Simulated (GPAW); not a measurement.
Planning a run of GPAW 26.7.0 on PtSe2 (P-3m1). The input:

```python
import json
import numpy as np
from gpaw.mpi import world
from gpaw import GPAW

calc = GPAW('gs.gpw').fixed_density(kpts={'size': (6, 6, 4), 'gamma': True},
    parallel={'domain': 1, 'band': 1},
    txt='nscf.txt')
calc.diagonalize_full_hamiltonian(nbands=457)
calc.write('full.gpw', mode='all')
res = {}
kpts = calc.get_ibz_k_points()
res['kpts'] = kpts
res['eigenvalues'] = [calc.get_eigenvalues(kpt=k) for k in range(len(kpts))]
res['n_electrons'] = calc.get_number_of_electrons()

if world.rank == 0:
    with open('result.json', 'w') as f:
        json.dump(res, f, default=lambda x: x.tolist())
```

```sh
mpirun -n 4 gpaw python run.py
```

The stored states that it reads are on a 6×6×4 mesh. Symmetry: P-3m1, No. 164, trigonal system. Conventional cell: a = 3.717 Å, b = 3.717 Å, c = 5.820 Å, α = 90.00°, β = 90.00°, γ = 120.00°. Pt has 6 Se at 2.52 Å nearest. Nearest to Se lie 3 Pt at 2.52 Å. Farther neighbours and most contacts between anions are not listed.

Question: Estimate wall time and host memory on 4 MPI ranks of Intel Xeon Platinum 8375C at 2.90GHz (Ice Lake), shared host.

It took 22 s; on shared hardware allow 11 s to 44 s. Peak host memory was 1.6 GiB.

[Paths, hosts, dates, memory and timing lines, banners, echoed tables and standing remarks are left out of the program output.]

[Logs are printed without paths, hosts, clocks, repeated set-up lines and the standing remarks that a program may print on its own settings, such as how far it seeks lower states.]

[Runs of the session that timed out or met a known fault of the program may be left out.]

[Hosts, paths, dates, database ids (printed as entryN), source tags and the programs' standing remarks are cut or masked in the printed files.]
